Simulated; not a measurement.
# Monolayer MnSb2S4: surface electronic structure, part 4 of 4

How far below the vacuum do the levels of monolayer MnSb2S4 lie, and where along the normal do they sit? Spin–orbit coupling is left out of the bands unless a step names it.

DFT, LDA, plane-wave PAW, default files, scalar-relativistic (the session's first sound run).

So far, work function, upper face (eV): step 3 (relaxation, LDA) 4.29; step 4 (bands by layer, LDA) 4.28; step 5 (with r²SCAN, r2SCAN) 4.07.

### Step 6. Constant-energy maps

This step: DFT, LDA, plane-wave PAW, default files, scalar-relativistic.

Analysers record intensity over the zone at fixed energy, so the same weights are taken on a square grid of wave vectors.

input.yaml

```yaml
crystal:
  lattice:
    - [6.6217749494, -5.0e-10, 0.0]
    - [5.514473999, 3.6658532423, 0.0]
    - [0.0, 0.0, 19.7322894801]
  atoms:
    - { symbol: S, position: [0.8292130126, 0.8292130126, 0.6104019979] }
    - { symbol: Sb, position: [0.4588515941, 0.4588515941, 0.5845517799] }
    - { symbol: S, position: [0.1205827162, 0.1205827162, 0.5303866726] }
    - { symbol: Mn, position: [0.7541960699, 0.7541960699, 0.5], spin: 4.0 }
    - { symbol: S, position: [0.3878094235, 0.3878094235, 0.4696133274] }
    - { symbol: Sb, position: [0.0495405456, 0.0495405456, 0.4154482201] }
    - { symbol: S, position: [0.6791791271, 0.6791791271, 0.3895980021] }
magnetization:
  spin_polarized: true
kpoints:
  mp_grid: { grid: [10, 10, 1] }
scf:
  occupations: { method: fermi_dirac, width: 0.05 }
  n_extra_bands: 12
hamiltonian:
  xc: lda
  pseudopotentials: { kind: paw }
output:
  forces: true
  write_potential: true
  volumetric_format: []
  eigenstates:
    kpoints:
      - [-0.1202832, 0.4468566, 0.0]
      - [-0.0269262, -0.4753977, 0.0]
      - [0.0664307, -0.3976521, 0.0]
      - [0.1597876, -0.3199064, 0.0]
      - [0.2531446, -0.2421607, 0.0]
      - [0.3465015, -0.164415, 0.0]
      # [... 305 more points ...]
      - [-0.0933569, -0.0777457, 0.0]
      - [0.0, 0.0, 0.0]
    e_range: [-3.0, 1.5]
    unfold:
      supercell_matrix: [[1, 0, 0], [0, 1, 0], [0, 0, 1]]
      layers:
        axis: 3
        edges: [0.186884, 0.435252, 0.454346, 0.545654, 0.564748, 0.813115]
```

Run with:

```sh
> dft run input.yaml --threads 4 --pin off --max-ram 8192MiB --backend cpu --events-out ev --progress --plain --runs-dir out
```

Numbers of over 12 decimals in the logs are rounded to 6 here.

Output:

```text
[...]
Crystal: 7 atoms, lattice volume = 478.991 Å³
Basis set: ecut = 420 eV, 9367 PW (Γ)
Bands: 47, of which v1, the nominal top of the filled ones, is band 35 counted from 1 (34 counted from 0)
Symmetry: 4 space group operations
[...]
k-points: 31 of 100
[...]
Starting moments: Σ|m| = 4 μB on 1 of 7 sites
[...]
SCF iter   1: F=—  HF=-19993.308367 eV  |F-HF|=—  |Δ(HF+E_count)|=         —  Δρ=1.85e-2 (↑1.85e-2 ↓1.42e-2)  dr2=5.82e0  dr2_m=6.00e-1  M=4.999 μB ∫|m|=5.001 μB  β_m=0.30  ethr=3.10e-3  ⟨swp⟩=14.4  Hψ=16804  notcnv=0  defer=2
[...]
SCF iter  15: F=-19992.326129 eV  HF=-19992.326129 eV  |F-HF|=2.18e-11  |Δ(HF+E_count)|=  5.17e-10  Δρ=2.59e-8 (↑2.15e-8 ↓2.59e-8)  dr2=3.44e-11  dr2_m=1.92e-13  M=4.990 μB ∫|m|=5.003 μB  ethr=1.00e-12  ⟨swp⟩=5.1  Hψ=14725  notcnv=0
SCF 1 converged in 15 iterations: F = -19992.326129 eV  dr2 = 3.44e-11
[...]
SCF converged after 15 iterations
[...]
Magnetization: 4.9905 μB (36.9952 up, 32.0048 down)
Absolute magnetization: 5.0041 μB (∫|ρ↑−ρ↓|, with the PAW one-centre terms)
[...]
Per-site moments (μB) at R_I (Å): [(0.044193, 0.980527), (0.036540, 1.006619), (0.068862, 1.006619), (3.939061, 0.980527), (0.068862, 1.006619), (0.036540, 1.006619), (0.044193, 0.980527)]
Free energy (F): -19992.326129 eV
[...]
Internal energy: -19992.324037 eV  (E = F + TS)
E sigma→0 (E₀):  -19992.325083 eV
Entropy (-TS):   -0.002092 eV (-0.299 meV/atom)
Fermi energy:    -0.036092 eV
[...]
--- Forces (eV/Å), atoms counted from 1 ---
  atom   1  S      0.00301380     0.00091034     0.12641013
  atom   2  Sb     0.00003667     0.00001108     0.09863092
  atom   3  S      0.01439271     0.00434744     0.02328002
  atom   4  Mn    -0.00000000     0.00000000     0.00000000
  atom   5  S     -0.01439271    -0.00434744    -0.02328002
  atom   6  Sb    -0.00003667    -0.00001108    -0.09863092
  atom   7  S     -0.00301380    -0.00091034    -0.12641013
  max |Σ_I F_I| component: 2.17e-18 eV/Å
--- Band table (eV; the first three rows and the last of 62) ---
  k-point 0 ↑: bands = [... 31 lower, -2.5722, -2.4944, -1.8804, -1.5017, -1.3049, -1.0656, 0.3649, 0.9382, ... 8 higher]
  k-point 1 ↑: bands = [... 31 lower, -2.5011, -2.4012, -1.8112, -1.5513, -1.1319, -0.7816, 0.7469, 1.1360, ... 8 higher]
  k-point 2 ↑: bands = [... 31 lower, -2.5366, -2.3623, -2.0311, -1.4963, -0.9360, -0.3259, 0.8725, 1.5228, ... 8 higher]
  k-point 30 ↓: bands = [... 31 lower, -1.5648, 0.0536, 0.2090, 0.6755, 0.8156, 1.2103, 1.2197, 1.5494, ... 8 higher]
```

The job ended after 2.6 min (4 threads of Intel Xeon 6975P-C (Granite Rapids), shared host; peak memory 5.9 GiB; 10 min of CPU time).

Numbers from this step:

```
free energy               : -19992.3261 eV
Fermi energy              : -0.03609 eV
gap by band count         : 0.2290 eV
magnetization             : 4.990 μB
absolute magnetization    : 5.004 μB
site moments              : 0.04419, 0.03654, 0.06886, 3.939, 0.06886, 0.03654, 0.04419 μB
work function, upper face : 4.282 eV
work function, lower face : 4.282 eV
```

A(k, E = +0.00 eV), top over kx and ky. Zero: Fermi level; centre [0, 0, 0]; axes [1, 0, 0], [0, 1, 0].

Ten even steps from '0' (0.087 eV⁻¹) to '9' (0.658 eV⁻¹):
```
1112100000001211110000110
0124210000001100011101210
0124310000001000001222200
0022111000011000000134210
0111001100011000000023211
0110000111221000000011111
0100000012431000000111112
1100000001331100111221112
2100000001211111223322223
3100000011111123456544333
4110001112111234799753221
2111112232222346898642111
1112233554333334553322111
1112468986432222322111112
1223579974321112111000114
3334456543211111100000013
3222233221111121000000012
2111221110011331000000011
2111110000001342100000010
1111100000001221110000110
1123200000001100011001110
0124310000001100001112200
0022221000001000000134210
0121011100011000000124210
0110000111121000000012111
```
Columns: kx (Å⁻¹) from -1.06 to 1.06; rows upwards: ky (Å⁻¹) from -1.06 to 1.06.

A(k, E = -0.50 eV), top over kx and ky. Zero: Fermi level; centre [0, 0, 0]; axes [1, 0, 0], [0, 1, 0].

Values in eV⁻¹, 12 rows by 16 columns, each cell a mean:
```
0.314 0.240 0.218 0.333 0.355 0.267 0.339 0.316 0.157 0.271 0.219 0.166 0.282 0.295 0.161 0.342
0.384 0.183 0.164 0.164 0.259 0.395 0.425 0.194 0.224 0.427 0.397 0.330 0.189 0.157 0.199 0.388
0.303 0.167 0.360 0.356 0.217 0.175 0.204 0.159 0.350 0.302 0.229 0.314 0.354 0.243 0.283 0.279
0.178 0.238 0.395 0.317 0.369 0.302 0.188 0.218 0.339 0.322 0.282 0.354 0.285 0.324 0.284 0.310
0.166 0.339 0.313 0.213 0.270 0.364 0.259 0.360 0.290 0.295 0.331 0.296 0.325 0.365 0.182 0.190
0.287 0.271 0.338 0.364 0.372 0.276 0.347 0.205 0.236 0.393 0.330 0.272 0.296 0.328 0.307 0.318
0.318 0.307 0.328 0.296 0.272 0.330 0.393 0.236 0.205 0.347 0.276 0.372 0.364 0.338 0.271 0.287
0.190 0.182 0.365 0.325 0.296 0.331 0.295 0.290 0.360 0.259 0.364 0.270 0.213 0.313 0.339 0.166
0.310 0.284 0.324 0.285 0.354 0.282 0.322 0.339 0.218 0.188 0.302 0.369 0.317 0.395 0.238 0.178
0.279 0.283 0.243 0.354 0.314 0.229 0.302 0.350 0.159 0.204 0.175 0.217 0.356 0.360 0.167 0.303
0.388 0.199 0.157 0.189 0.330 0.397 0.427 0.224 0.194 0.425 0.395 0.259 0.164 0.164 0.183 0.384
0.342 0.161 0.295 0.282 0.166 0.219 0.271 0.157 0.316 0.339 0.267 0.355 0.333 0.218 0.240 0.314
```
Columns: kx (Å⁻¹) from -1.06 to 1.06; rows upwards: ky (Å⁻¹) from -1.06 to 1.06.

Levels are drawn here with a half width of 0.15 eV, so heights of A(k,E) don't compare between steps with other widths.

In the map at +0.00 eV the intensity peaks 0.56 Å⁻¹ from the map's centre (the map runs past the first zone), and 32 % of the points pass 30 % of that peak; the grid step of 0.09 Å⁻¹ is coarse against sharp contours.

### Step 7. What came out

* work function: 4.28 eV

The Fermi level of monolayer MnSb2S4 lies 4.28 eV below the vacuum. At 21.2 eV the valence spectrum has its highest listed peaks within 10.8 eV at 2.6 eV (S 3p) and 4.1 eV (S 3p). At 1486.7 eV the valence spectrum has its highest listed peaks within 13 eV at 2.6 eV (mixed, S 3p leading), 4.2 eV (mixed, S 3p leading) and 9.7 eV (Sb 5s), and the deeper S 3s line at 13.2 eV is higher still. The shell named is the one with most of the intensity, cross sections included, not always the one with most states there. In the main run, from 1486.7 eV towards hard X-rays the Sb 5s share grows by 17 points, as its cross section falls more slowly with photon energy than those of the shells it gains on. The state is magnetic, reached from one typed start. The structure comes from a computed Materials Project entry, not from a measurement. The in-plane lattice is the parent's, not this functional's own. The window's lower edge cuts through the Sb 4d line, so its counts, centres and shares of the area are artefacts of the cut. Small or evenly spaced maxima in the DOS and spectra can be ripples of the k-mesh. The metal moments are parallel here, while many such compounds order antiferromagnetically, which changes gaps and band edges. Spin–orbit coupling is left out, which matters for the heavy atoms here.

[Logs are printed without paths, hosts, clocks, repeated set-up lines and the standing remarks that a program may print on its own settings, such as how far it seeks lower states.]

[Hosts, paths, dates, database ids (printed as entryN), source tags and the programs' standing remarks are cut or masked in the printed files.]

[Maps of the electrostatic potential energy from the program leave out the sawtooth potential of an applied field or a dipole correction, so their vacuum need not be flat; work functions include it.]
